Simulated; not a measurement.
# Levels of theory for the phonons of MoS2 (P-3m1)

Wanted: the same phonon run on MoS2 (P-3m1) at several levels of theory.

Main program and level: unnamed code; DFT PBEsol, scalar-relativistic, plane waves, PAW; PAW set soft_1, in the first sound run; inputs show where later runs differ.

## Step 1: Set-up

Symmetry: P-3m1, No. 164, trigonal system. Conventional cell: a = 3.227 Å, b = 3.227 Å, c = 6.312 Å, α = 90.00°, β = 90.00°, γ = 120.00°. Nearest to Mo lie 6 S at 2.42 Å. S has 3 Mo at 2.42 Å nearest. Farther neighbours and most contacts between anions are not listed.

## Step 2: Bringing the structure to rest

The cell and atoms are relaxed, since residual forces and stress would shift the frequencies.

input.yaml reads:

```yaml
crystal:
  lattice:
    - [3.2274645616, 0.0, 0.0]
    - [-1.6137322808, 2.7950663001, 0.0]
    - [0.0, 0.0, 6.31247342]
  atoms:
    - { symbol: Mo, position: [0.0, 0.0, 0.5] }
    - { symbol: S, position: [0.33333333, 0.66666667, 0.25531932] }
    - { symbol: S, position: [0.66666667, 0.33333333, 0.74468068] }
kpoints:
  mp_grid: { grid: [15, 15, 8] }
hamiltonian:
  xc: pbesol
  pseudopotentials: { kind: paw, paw: { folder: soft_1 }, xc_functional: pbe }
scf:
  occupations: { method: gaussian, width: 0.1 }
output:
  forces: true
  stress: true
  eigenvalues: true
  write_density: true
  write_potential: true
  elf: true
  volumetric_format: npy
relax:
  adjacent_minimum: "off"
  f_tol: 0.005
  max_steps: 80
  cell: { stress_tol: 0.05 }
```

On the command line:

```console
$ dft run input.yaml --threads 8 --pin off --max-ram 16384MiB --backend cpu --events-out ev --progress --plain --runs-dir out
```

Numbers of over 12 decimals in the logs are rounded to 6 here.

The program printed:

```text
Engine: dft, aarch64-unknown-linux-gnu
Pseudopotentials: kind: paw
Pseudopotential: Mo, paw, valence charge 14, recommended cutoff 420 eV (normal), soft_1/Mo.paw
Pseudopotential: S, paw, valence charge 6, recommended cutoff 420 eV (normal), soft_1/S.paw
Functional definition: PBEsol
  exchange = pbesol_x
  correlation = pbesol_c
Crystal: 3 atoms, lattice volume = 56.945 Å³
Basis set: ecut = 420 eV, 1137 PW (Γ), exchange–correlation on 48×48×90 points (8 copies of the dense FFT grid, shifted against one another)
Bands: 17, of which v1, the nominal top of the filled ones, is band 13 counted from 1 (12 counted from 0)
Symmetry: 12 space group operations
Space group: P-3m1 (ITA 164), of the structure as read, at distance tolerance 3.8e-5 Å
k-points: 192 of 1800
Non-local potential: Mo, projectors of the file, l = 0: 3, l = 1: 2, l = 2: 2, l = 3: 1
Non-local potential: S, projectors of the file, l = 0: 2, l = 1: 2, l = 2: 1
PAW form: soft (Blöchl's): semilocal exchange-correlation on the pseudo side does not see the compensation charge
PAW frozen core: Mo, regenerated for the run's functional, and the local potential with it (the file was generated under x = pbe(κ = 0.804, μ = 0.219515), c = pbe(β = 0.066725))
PAW frozen core: S, regenerated for the run's functional, and the local potential with it (the file was generated under x = pbe(κ = 0.804, μ = 0.219515), c = pbe(β = 0.066725))
PAW one-centre angular grid: Mo, 590 points (default); XC on 64 Gauss nodes
PAW one-centre angular grid: S, 110 points (default); XC on 64 Gauss nodes
Initial density: superposition of atomic densities (chi_scale 0.1, normalization cell, long waves kept (reshape's long-wave potential 0.08 eV rms))
Initial wavefunctions: pseudopotential atomic-orbital guess
Functional: x = pbesol(κ = 0.804, μ = 0.123457), c = pbesol(β = 0.046)
SCF iter   1: F=—  HF=-6670.128060 eV  |F-HF|=—  |Δ(HF+E_count)|=         —  Δρ=6.07e-2  dr2=2.66e0  ethr=3.10e-3  ⟨swp⟩=6.3  Hψ=19377  notcnv=0
preconditioner: auto → Kerker (q_TF=auto, 2.394 Å⁻¹)  [metal: Δε(μ)=0.008 eV  Ē_g=8.291 eV  σ=0.100 eV  W_gap=0.04  n_scr=10 (ndim 8)  ℏωp=20.9 eV  f_vac=0.007  D(μ)=1.25/eV (n_scr^D=4)]
SCF iter   2: F=—  HF=-6669.590031 eV  |F-HF|=—  |Δ(HF+E_count)|=   5.38e-1  Δρ=3.44e-2  dr2=8.78e-1  ethr=3.10e-3  ⟨swp⟩=2.7  Hψ=7277  notcnv=0  defer=5
SCF iter   3: F=—  HF=-6669.331843 eV  |F-HF|=—  |Δ(HF+E_count)|=   2.58e-1  Δρ=6.31e-3  dr2=8.65e-2  ethr=3.10e-3  ⟨swp⟩=2.0  Hψ=5379  notcnv=0  defer=5
SCF iter   4: F=—  HF=-6669.321091 eV  |F-HF|=—  |Δ(HF+E_count)|=   1.08e-2  Δρ=2.99e-3  dr2=1.27e-2  ethr=3.33e-4  ⟨swp⟩=1.6  Hψ=4918  notcnv=0  defer=5
SCF iter   5: F=—  HF=-6669.319453 eV  |F-HF|=—  |Δ(HF+E_count)|=   1.64e-3  Δρ=1.76e-3  dr2=3.09e-3  ethr=4.87e-5  ⟨swp⟩=2.5  Hψ=6327  notcnv=0  defer=5
SCF iter   6: F=—  HF=-6669.319311 eV  |F-HF|=—  |Δ(HF+E_count)|=   1.41e-4  Δρ=2.31e-4  dr2=4.69e-5  ethr=1.19e-5  ⟨swp⟩=2.4  Hψ=4958  notcnv=0  defer=5
SCF iter   7: F=—  HF=-6669.319349 eV  |F-HF|=—  |Δ(HF+E_count)|=   3.75e-5  Δρ=7.73e-5  dr2=4.66e-6  ethr=1.80e-7  ⟨swp⟩=2.1  Hψ=5061  notcnv=0  defer=5
SCF iter   8: F=—  HF=-6669.319354 eV  |F-HF|=—  |Δ(HF+E_count)|=   5.11e-6  Δρ=1.77e-5  dr2=1.79e-7  ethr=1.79e-8  ⟨swp⟩=2.0  Hψ=4963  notcnv=0  defer=5
SCF iter   9: F=-6669.319354 eV  HF=-6669.319354 eV  |F-HF|=1.55e-8  |Δ(HF+E_count)|=   2.19e-7  Δρ=3.99e-6  dr2=1.12e-8  ethr=3.85e-10  ⟨swp⟩=12.9  Hψ=26781  notcnv=0
SCF 1 converged in 9 iterations: F = -6669.319354 eV  dr2 = 1.12e-8
  greatest PAW one-centre occupation: 0.999 electrons in one spin orbital (limit 2), on the Mo atom at site 0 (counted from 0), in its partial waves of l = 0
relax step   1: F+E_penalty+E_count = -6669.31935398 eV  Δ(F+E_penalty+E_count) = +0.000e0 eV  max|allowed force component| = 4.725e-3 eV/Å  Δτ_max = 0.0000 Å  P = -3.344 GPa  Ω = 56.945 Å³  (9 SCF iters, dr2 threshold 1.00e-7 eV, accepted)
Crystal: 3 atoms, lattice volume = 50.938 Å³
Basis set: ecut = 420 eV, 1017 PW (Γ), exchange–correlation on 48×48×90 points (8 copies of the dense FFT grid, shifted against one another)
Initial density: handed on by an earlier stage of this run
Initial wavefunctions: those handed on with the density
iter 1 solved again at ethr=6.25e-4 eV; its pass at ethr=3.10e-3 eV (dr2=1.63e-1 eV) is discarded
SCF iter   1: F=—  HF=-6669.384956 eV  |F-HF|=—  |Δ(HF+E_count)|=         —  Δρ=1.05e-2  dr2=1.66e-1  ethr=6.25e-4  ⟨swp⟩=1.3  Hψ=22730  notcnv=0
preconditioner: auto → Kerker (q_TF=auto, 2.439 Å⁻¹)  [metal: Δε(μ)=0.006 eV  Ē_g=8.097 eV  σ=0.100 eV  W_gap=0.04  n_scr=10 (ndim 8)  ℏωp=22.1 eV  f_vac=0.002  D(μ)=0.93/eV (n_scr^D=2)]
SCF iter   2: F=—  HF=-6669.367310 eV  |F-HF|=—  |Δ(HF+E_count)|=   1.76e-2  Δρ=5.92e-3  dr2=6.73e-2  ethr=6.25e-4  ⟨swp⟩=1.3  Hψ=3353  notcnv=0
SCF iter   3: F=—  HF=-6669.356299 eV  |F-HF|=—  |Δ(HF+E_count)|=   1.10e-2  Δρ=1.49e-3  dr2=2.00e-3  ethr=2.59e-4  ⟨swp⟩=2.1  Hψ=4389  notcnv=0
SCF iter   4: F=—  HF=-6669.356270 eV  |F-HF|=—  |Δ(HF+E_count)|=   2.90e-5  Δρ=4.37e-4  dr2=5.46e-4  ethr=7.68e-6  ⟨swp⟩=2.3  Hψ=4830  notcnv=0
SCF iter   5: F=—  HF=-6669.356247 eV  |F-HF|=—  |Δ(HF+E_count)|=   2.29e-5  Δρ=1.46e-4  dr2=2.00e-5  ethr=2.10e-6  ⟨swp⟩=2.1  Hψ=4483  notcnv=0
SCF iter   6: F=—  HF=-6669.356258 eV  |F-HF|=—  |Δ(HF+E_count)|=   1.12e-5  Δρ=4.31e-5  dr2=1.28e-6  ethr=7.68e-8  ⟨swp⟩=2.8  Hψ=5724  notcnv=0
SCF iter   7: F=-6669.356258 eV  HF=-6669.356258 eV  |F-HF|=1.21e-8  |Δ(HF+E_count)|=   3.97e-7  Δρ=9.41e-6  dr2=7.56e-8  ethr=1.15e-9  ⟨swp⟩=13.4  Hψ=28510  notcnv=0
SCF 2 converged in 7 iterations: F = -6669.356258 eV  dr2 = 7.56e-8
relax step   2: F+E_penalty+E_count = -6669.35625821 eV  Δ(F+E_penalty+E_count) = -3.690e-2 eV  max|allowed force component| = 1.083e-1 eV/Å  Δτ_max = 0.1113 Å  P = +1.797 GPa  Ω = 50.938 Å³  energy of the carried Pulay correction = +1.100e-3 eV  (7 SCF iters, dr2 threshold 3.00e-7 eV, accepted)
Crystal: 3 atoms, lattice volume = 53.388 Å³
iter 1 solved again at ethr=1.38e-4 eV; its pass at ethr=3.10e-3 eV (dr2=3.58e-2 eV) is discarded
SCF iter   1: F=—  HF=-6669.377246 eV  |F-HF|=—  |Δ(HF+E_count)|=         —  Δρ=4.63e-3  dr2=3.24e-2  ethr=1.38e-4  ⟨swp⟩=1.6  Hψ=21422  notcnv=0
preconditioner: auto → LDOS  [metal: Δε(μ)=0.010 eV  Ē_g=8.011 eV  σ=0.100 eV  W_gap=0.06  n_scr=10 (ndim 8)  ℏωp=21.6 eV  f_vac=0.014  D(μ)=1.14/eV (n_scr^D=2)  β→1.0]
SCF iter   2: F=—  HF=-6669.376058 eV  |F-HF|=—  |Δ(HF+E_count)|=   1.19e-3  Δρ=3.67e-3  dr2=2.53e-2  ethr=1.25e-4  ⟨swp⟩=3.2  Hψ=6699  notcnv=0
SCF iter   3: F=—  HF=-6669.371192 eV  |F-HF|=—  |Δ(HF+E_count)|=   4.87e-3  Δρ=3.88e-4  dr2=1.39e-4  ethr=9.75e-5  ⟨swp⟩=2.0  Hψ=4556  notcnv=0
SCF iter   4: F=—  HF=-6669.371179 eV  |F-HF|=—  |Δ(HF+E_count)|=   1.38e-5  Δρ=9.89e-5  dr2=3.91e-6  ethr=5.36e-7  ⟨swp⟩=3.2  Hψ=6105  notcnv=0
SCF iter   5: F=-6669.371179 eV  HF=-6669.371179 eV  |F-HF|=7.37e-8  |Δ(HF+E_count)|=   3.47e-7  Δρ=1.92e-5  dr2=1.38e-7  ethr=1.15e-9  ⟨swp⟩=14.3  Hψ=29572  notcnv=0
SCF 3 converged in 5 iterations: F = -6669.371179 eV  dr2 = 1.38e-7
relax step   3: F+E_penalty+E_count = -6669.37117908 eV  Δ(F+E_penalty+E_count) = -1.492e-2 eV  max|allowed force component| = 2.427e-2 eV/Å  Δτ_max = 0.0507 Å  P = -0.396 GPa  Ω = 53.388 Å³  energy of the carried Pulay correction = +6.377e-4 eV  (5 SCF iters, dr2 threshold 3.00e-7 eV, accepted)
[...]
relax step   4: F+E_penalty+E_count = -6669.37242718 eV  Δ(F+E_penalty+E_count) = -1.248e-3 eV  max|allowed force component| = 6.977e-4 eV/Å  Δτ_max = 0.0138 Å  P = -0.095 GPa  Ω = 52.820 Å³  energy of the carried Pulay correction = +7.397e-4 eV  (6 SCF iters, dr2 threshold 3.00e-7 eV, accepted)
[...]
relax step   5: F+E_penalty+E_count = -6669.37234699 eV  Δ(F+E_penalty+E_count) = +8.019e-5 eV  max|allowed force component| = 8.184e-2 eV/Å  Δτ_max = 0.0040 Å  P = +0.505 GPa  Ω = 52.515 Å³  energy of the carried Pulay correction = +7.916e-4 eV  (6 SCF iters, dr2 threshold 9.55e-8 eV, rejected (line search))
[...]
relax step   6: F+E_penalty+E_count = -6669.37261495 eV  Δ(F+E_penalty+E_count) = -1.878e-4 eV  max|allowed force component| = 1.323e-4 eV/Å  Δτ_max = 0.0043 Å  P = -0.061 GPa  Ω = 52.683 Å³  energy of the carried Pulay correction = +7.626e-4 eV  (8 SCF iters, accepted)
[...]
relax step   7: F+E_penalty+E_count = -6669.37285635 eV  Δ(F+E_penalty+E_count) = -2.414e-4 eV  max|allowed force component| = 1.769e-3 eV/Å  Δτ_max = 0.0119 Å  P = +0.028 GPa  Ω = 52.313 Å³  energy of the carried Pulay correction = +8.246e-4 eV  (6 SCF iters, dr2 threshold 4.65e-8 eV, accepted)
Initial wavefunctions: pseudopotential atomic-orbital guess (no wavefunctions were taken with the density)
iter 1 solved again at ethr=1.09e-6 eV; its pass at ethr=3.10e-3 eV (dr2=2.82e-4 eV) is discarded
SCF iter   1: F=—  HF=-6669.372088 eV  |F-HF|=—  |Δ(HF+E_count)|=         —  Δρ=9.27e-5  dr2=6.28e-7  ethr=1.09e-6  ⟨swp⟩=3.5  Hψ=28406  notcnv=0
eigensolver tolerance schedule: the retry pair's looser diagonalisation over-reported the residual by 448.46 of it (diagonalisation noise at 0.19 of the residual, at the tolerance the schedule requests for it); recorded, not acted on — ethr = c·dr2/N_el stays at c = 1.0e-1
preconditioner: auto → Kerker (q_TF=auto, 2.428 Å⁻¹)  [metal: Δε(μ)=0.015 eV  Ē_g=8.029 eV  σ=0.100 eV  W_gap=0.08  n_scr=10 (ndim 8)  ℏωp=21.8 eV  f_vac=0.008  D(μ)=1.12/eV (n_scr^D=2)]
SCF iter   2: F=—  HF=-6669.372089 eV  |F-HF|=—  |Δ(HF+E_count)|=   1.14e-6  Δρ=4.91e-5  dr2=1.75e-7  ethr=2.42e-9  ⟨swp⟩=3.2  Hψ=6605  notcnv=0
SCF iter   3: F=—  HF=-6669.372089 eV  |F-HF|=—  |Δ(HF+E_count)|=   3.11e-7  Δρ=3.26e-6  dr2=4.82e-9  ethr=6.74e-10  ⟨swp⟩=2.7  Hψ=5591  notcnv=0
SCF iter   4: F=—  HF=-6669.372089 eV  |F-HF|=—  |Δ(HF+E_count)|=   1.52e-9  Δρ=1.03e-6  dr2=1.50e-9  ethr=1.85e-11  ⟨swp⟩=1.9  Hψ=3978  notcnv=0
SCF iter   5: F=—  HF=-6669.372089 eV  |F-HF|=—  |Δ(HF+E_count)|=  1.46e-10  Δρ=3.48e-7  dr2=1.60e-10  ethr=5.78e-12  ⟨swp⟩=2.4  Hψ=4728  notcnv=0
SCF iter   6: F=-6669.372089 eV  HF=-6669.372089 eV  |F-HF|=4.55e-12  |Δ(HF+E_count)|=  5.46e-12  Δρ=1.19e-7  dr2=1.08e-11  ethr=1.00e-12  ⟨swp⟩=8.6  Hψ=18180  notcnv=0
SCF 8 converged in 6 iterations: F = -6669.372089 eV  dr2 = 1.08e-11
relax step   8: F+E_penalty+E_count = -6669.37208946 eV  Δ(F+E_penalty+E_count) = +7.669e-4 eV  max|allowed force component| = 2.085e-3 eV/Å  Δτ_max = 0.0000 Å  P = +0.026 GPa  Ω = 52.313 Å³  stress off target by 3.21e-2 GPa  SCF on the basis re-selected at this cell (its energy is not comparable with the rows above)  (6 SCF iters)
basis re-selected at this cell: Δ(F+E_penalty+E_count) = +7.669e-4 eV, ΔP = -0.002 GPa vs the last step (what re-selecting the basis moved, of the pressure what is left beyond the Pulay correction that the steps carried, after the strain that the cell walked since its last selection, with what the two solves' SCF thresholds leave and, on support functions, any second-order correction that the steps lacked; it is no m [...]
SCF converged after 6 iterations
Free energy (F): -6669.372089 eV
Harris-Foulkes:  -6669.372089 eV  (|F-HF|=4.55e-12)
Internal energy: -6669.366501 eV  (E = F + TS)
E sigma→0 (E₀):  -6669.369295 eV
Entropy (-TS):   -0.005588 eV (-1.863 meV/atom)
Fermi energy:    11.422104 eV
--- Per-component energies (eV) ---
  E_band       = -147.697276
  E_kinetic    = 634.129654
  E_local      = -1898.539822  (includes V_loc(G=0)·N_el)
  E_nonlocal   = 219.517360
  E_hartree    = 730.975306
  E_xc         = -351.540284
  E_vxc        = -384.830053  (∫ρ·V_xc dr)
  E_paw        = -4338.690051  (= ΣΔE_a)
  E_vpaw       = -179.925045  (= ΣTr[D̂ρ^β])
  E_aug_tail   = 0.000042  (compensation charges beyond the density's cutoff)
  E_ewald      = -1665.551905
  E_core_change = 0.333199  (= ΣΔE_core)
  E_smearing   = -0.005588  (= −TS)
  E_closure    = -0.000000  (closes the sum)
  Σ components = -6669.372089   (vs F -6669.372089, Δ=0.00e0)
--- Forces (eV/Å), atoms counted from 1 ---
  atom   1  Mo     0.00000000     0.00000000     0.00000000
  atom   2  S      0.00000000     0.00000000    -0.00208509
  atom   3  S     -0.00000000    -0.00000000     0.00208509
  max |Σ_I F_I| component: 1.16e-18 eV/Å
--- Stress (GPa, compression-positive) ---
        0.023448       0.000000       0.000000
        0.000000       0.023448       0.000000
        0.000000       0.000000       0.032059
  P = ⅓ Tr σ = 0.0263 GPa (0.263 kbar)
--- Band table (eV; the first three rows and the last of 192) ---
  k-point 0: bands = [... 9 lower, 9.6615, 9.8212, 10.5191, 10.5191, 11.3732, 11.3732, 14.5827, 14.5827]
  k-point 1: bands = [... 9 lower, 9.0088, 10.3682, 10.5175, 10.5175, 11.3545, 11.3545, 14.6210, 14.6210]
  k-point 2: bands = [... 9 lower, 8.2489, 10.5138, 10.5138, 10.8325, 11.3105, 11.3105, 14.7138, 14.7138]
  k-point 191: bands = [... 9 lower, 7.2472, 7.4568, 7.4568, 11.5549, 11.5549, 12.3781, 15.2985, 15.2985]
--- Relaxed structure (7 steps of the walk, 6 accepted, 1 SCFs on fresh bases) ---
  F+E_penalty+E_count = -6669.37208946 eV   max|allowed force component| = 2.085e-3 eV/Å   (the final SCF, on the basis selected at the relaxed cell)
  cell:  # Å, volume = 52.3129 Å³
    - [3.140792, 0, 0]
    - [-1.570396, 2.720006, -5.874285792704196e-18]
    - [0, -1.3266688137668389e-17, 6.123505]
  atoms:
    - { symbol: Mo, position: [0, 0.0, 0.500000] }
    - { symbol: S, position: [0.333333, 0.666667, 0.240969] }
    - { symbol: S, position: [0.666667, 0.333333, 0.759031] }
```

Wall time 13 s (8 threads of Arm Neoverse V1, shared host); peak memory 0.53 GiB.

Relaxation path:

```tsv
step	energy less that of the first step (eV)	largest force component (eV/Å)	pressure (GPa)	volume (Å³)
1	0.0000	0.0047	-3.34	56.94
2	-0.0369	0.1083	1.80	50.94
3	-0.0518	0.0243	-0.40	53.39
4	-0.0531	0.0007	-0.10	52.82
5	-0.0530	0.0818	0.50	52.51
6	-0.0533	0.0001	-0.06	52.68
7	-0.0535	0.0018	0.03	52.31
8*	-0.0527	0.0021	0.03	52.31
```

Relaxation steps marked * repeat the geometry before them on a plane-wave basis chosen anew for their cell, so energy and pressure can jump there. Relaxation step 5 was tried and not accepted.

Forces are held to the 12 operations that the run works with; a distortion that breaks them can't arise in this run.

```tsv
conventional cell, symmetrised	before	after	change
a (Å)	3.227	3.141	-2.7 %
b (Å)	3.227	3.141	-2.7 %
c (Å)	6.312	6.124	-3.0 %
volume (Å³/atom)	18.98	17.44	-8.1 %
```

The atoms that moved most (Å, as changes of fractional coordinates times the final cell):

```tsv
atom	dx	dy	dz	length
S2	0.000	0.000	-0.088	0.088
S3	0.000	0.000	0.088	0.088
```

Final coordinates:

```xyz
3
Lattice="3.1408 0.0000 0.0000 -1.5704 2.7200 0.0000 0.0000 0.0000 6.1235" Properties=species:S:1:pos:R:3 pbc="T T T"
Mo    0.0000    0.0000    3.0618
S     0.0000    1.8133    1.4756
S     1.5704    0.9067    4.6479
```

Numbers from this step:

* pressure: 0.02632 GPa
* volume per atom: 17.44 Å³
* gap on the k-mesh: 0 eV

ELF in the ac plane at fractional y = 0.000, with atoms of Mo within 0.2 Å of it. It is the smooth field of the valence electrons, not physical close to the nuclei.

Values, 24 rows by 16 columns, each cell a mean:
```
0.01 0.01 0.02 0.03 0.06 0.09 0.13 0.15 0.16 0.15 0.13 0.09 0.06 0.03 0.02 0.01
0.02 0.02 0.04 0.08 0.16 0.27 0.38 0.44 0.47 0.44 0.38 0.27 0.16 0.08 0.04 0.02
0.03 0.04 0.07 0.15 0.31 0.49 0.62 0.69 0.71 0.69 0.62 0.48 0.31 0.15 0.07 0.04
0.07 0.08 0.13 0.25 0.44 0.62 0.72 0.77 0.78 0.77 0.72 0.62 0.44 0.25 0.13 0.08
0.12 0.13 0.20 0.34 0.53 0.68 0.75 0.78 0.79 0.78 0.76 0.68 0.53 0.34 0.20 0.13
0.16 0.18 0.24 0.39 0.56 0.69 0.76 0.78 0.78 0.78 0.76 0.70 0.56 0.39 0.24 0.18
0.17 0.18 0.23 0.35 0.52 0.66 0.74 0.76 0.77 0.76 0.74 0.66 0.52 0.35 0.23 0.18
0.25 0.24 0.22 0.25 0.35 0.51 0.64 0.70 0.71 0.70 0.64 0.51 0.35 0.25 0.22 0.24
0.53 0.49 0.40 0.29 0.24 0.32 0.46 0.57 0.60 0.57 0.46 0.32 0.24 0.29 0.40 0.49
0.71 0.70 0.64 0.49 0.29 0.21 0.28 0.40 0.45 0.40 0.28 0.21 0.29 0.49 0.64 0.70
0.56 0.63 0.72 0.68 0.46 0.23 0.19 0.27 0.33 0.27 0.19 0.23 0.46 0.68 0.72 0.63
0.34 0.50 0.70 0.72 0.54 0.27 0.18 0.24 0.30 0.24 0.18 0.27 0.54 0.72 0.70 0.50
0.49 0.59 0.71 0.70 0.49 0.24 0.18 0.26 0.32 0.26 0.18 0.24 0.49 0.70 0.71 0.59
0.70 0.71 0.69 0.56 0.34 0.20 0.24 0.35 0.41 0.35 0.24 0.20 0.34 0.56 0.69 0.71
0.58 0.55 0.45 0.32 0.23 0.28 0.42 0.53 0.57 0.53 0.42 0.28 0.23 0.32 0.45 0.55
0.30 0.28 0.24 0.24 0.32 0.47 0.61 0.68 0.69 0.68 0.61 0.47 0.32 0.24 0.24 0.28
0.18 0.19 0.22 0.32 0.48 0.63 0.72 0.75 0.76 0.75 0.72 0.63 0.48 0.32 0.22 0.19
0.16 0.18 0.25 0.39 0.56 0.70 0.76 0.78 0.78 0.78 0.76 0.69 0.56 0.39 0.25 0.18
0.13 0.14 0.21 0.35 0.54 0.68 0.76 0.78 0.79 0.78 0.76 0.68 0.54 0.35 0.21 0.14
0.08 0.09 0.14 0.28 0.47 0.64 0.74 0.78 0.79 0.78 0.74 0.64 0.47 0.27 0.14 0.09
0.04 0.05 0.08 0.18 0.35 0.53 0.66 0.72 0.74 0.72 0.66 0.53 0.35 0.18 0.08 0.05
0.02 0.02 0.04 0.09 0.18 0.32 0.43 0.51 0.53 0.51 0.43 0.32 0.18 0.09 0.04 0.02
0.01 0.01 0.02 0.04 0.07 0.12 0.16 0.20 0.21 0.20 0.16 0.12 0.07 0.04 0.02 0.01
0.01 0.01 0.01 0.02 0.03 0.05 0.06 0.07 0.07 0.07 0.06 0.05 0.03 0.02 0.01 0.01
```
Columns run along a (3.1 Å), rows up along c (6.1 Å). Atoms in or near the plane, at fractional coordinates: Mo at (0.00, 0.50).

Valence density in the ac plane at fractional y = 0.000, with atoms of Mo within 0.2 Å of it. It is the smooth field of the valence electrons, not physical close to the nuclei.

Ten steps, logarithmic in the rise over the least value, from '0' (0.0 e/Å³) to '9' (7.0 e/Å³), each cell a mean:
```
0000011111110000
0000111222111000
0011122333221110
1112233343332211
1122334444433221
2223344444443322
3333344444443333
4444444444444444
7665443333344566
8886543333345688
9998643333346899
9998643333346899
9998643333346899
9987543333345789
7765443333344567
5544444444444445
3333344444443333
2223344444443322
1222334444433222
1112233444332211
0011223333322110
0000112222211000
0000011111110000
0000001111100000
```
Columns run along a (3.1 Å), rows up along c (6.1 Å). Atoms in or near the plane, at fractional coordinates: Mo at (0.00, 0.50).

Electrostatic potential energy in the ac plane at fractional y = 0.000, with atoms of Mo within 0.2 Å of it. With pseudopotentials it is smooth inside the atoms' cores, unlike the true potential.

Ten even steps from '0' (-61 eV) to '9' (16 eV), each cell a mean:
```
9999999999999999
9999999999999999
9999999999999999
9999999888999999
9999998888899999
9999998888899999
9999998888899999
7788899888998887
4567889999988765
1235789999987532
0002578999875200
0002478999874200
0002578999875200
0124688999886421
4456889999988654
7778899999998877
8899998888899998
9999998888899999
9999998888899999
9999999888999999
9999999999999999
9999999999999999
9999999999999999
9999999999999999
```
Columns run along a (3.1 Å; values clipped at the 3rd and 97th percentile), rows up along c (6.1 Å). Atoms in or near the plane, at fractional coordinates: Mo at (0.00, 0.50).

In this step the volume went from 18.98 to 17.44 Å³/atom.

## Step 3: Relaxation

The relaxation is repeated from its end on the same settings, as a check that it has come to rest.

input.yaml, the sections that differ from step 2:

```yaml
crystal:
  lattice:
    - [3.1407922973, 0.0, 0.0]
    - [-1.5703961486, 2.7200059175, 0.0]
    - [0.0, 0.0, 6.1235052473]
  atoms:
    - { symbol: Mo, position: [0.0, 0.0, 0.5] }
    - { symbol: S, position: [0.3333333333, 0.6666666667, 0.240969094] }
    - { symbol: S, position: [0.6666666667, 0.3333333333, 0.759030906] }
# kpoints, hamiltonian, scf, output, relax: as in step 2
```

The program printed:

```text
[...]
Crystal: 3 atoms, lattice volume = 52.313 Å³
Basis set: ecut = 420 eV, 1005 PW (Γ), exchange–correlation on 48×48×90 points (8 copies of the dense FFT grid, shifted against one another)
Bands: 17, of which v1, the nominal top of the filled ones, is band 13 counted from 1 (12 counted from 0)
Symmetry: 12 space group operations
[...]
k-points: 192 of 1800
[...]
--- Relaxed structure (1 steps of the walk, 1 accepted, 1 SCFs on fresh bases) ---
[...]
cell:  # Å, volume = 52.3129 Å³
    - [3.140792297316, -2.886753178675737e-11, 0.0]
    - [-1.570396148633, 2.720006, 0.0]
    - [0.0, 0.0, 6.1235052473]
  atoms:
    - { symbol: Mo, position: [0.0, 0.0, 0.500000] }
    - { symbol: S, position: [0.333333, 0.666667, 0.240969] }
    - { symbol: S, position: [0.666667, 0.333333, 0.759031] }
[key lines of the parts left out:]
SCF converged after 7 iterations
Free energy (F): -6669.372089 eV
Fermi energy:    11.422105 eV
P = ⅓ Tr σ = 0.0263 GPa (0.263 kbar)
```

Elapsed: 3.6 s, on 8 threads; peak memory 0.49 GiB.

Little changed from the start: no atom moved by 0.005 Å and no cell edge by 0.1 %.

In this step the volume went from 17.44 to 17.44 Å³/atom.

[end of part 1 of 2]

[Logs are printed without paths, hosts, clocks, repeated set-up lines and the standing remarks that a program may print on its own settings, such as how far it seeks lower states.]

[Hosts, paths, dates, database ids (printed as entryN), source tags and the programs' standing remarks are cut or masked in the printed files.]
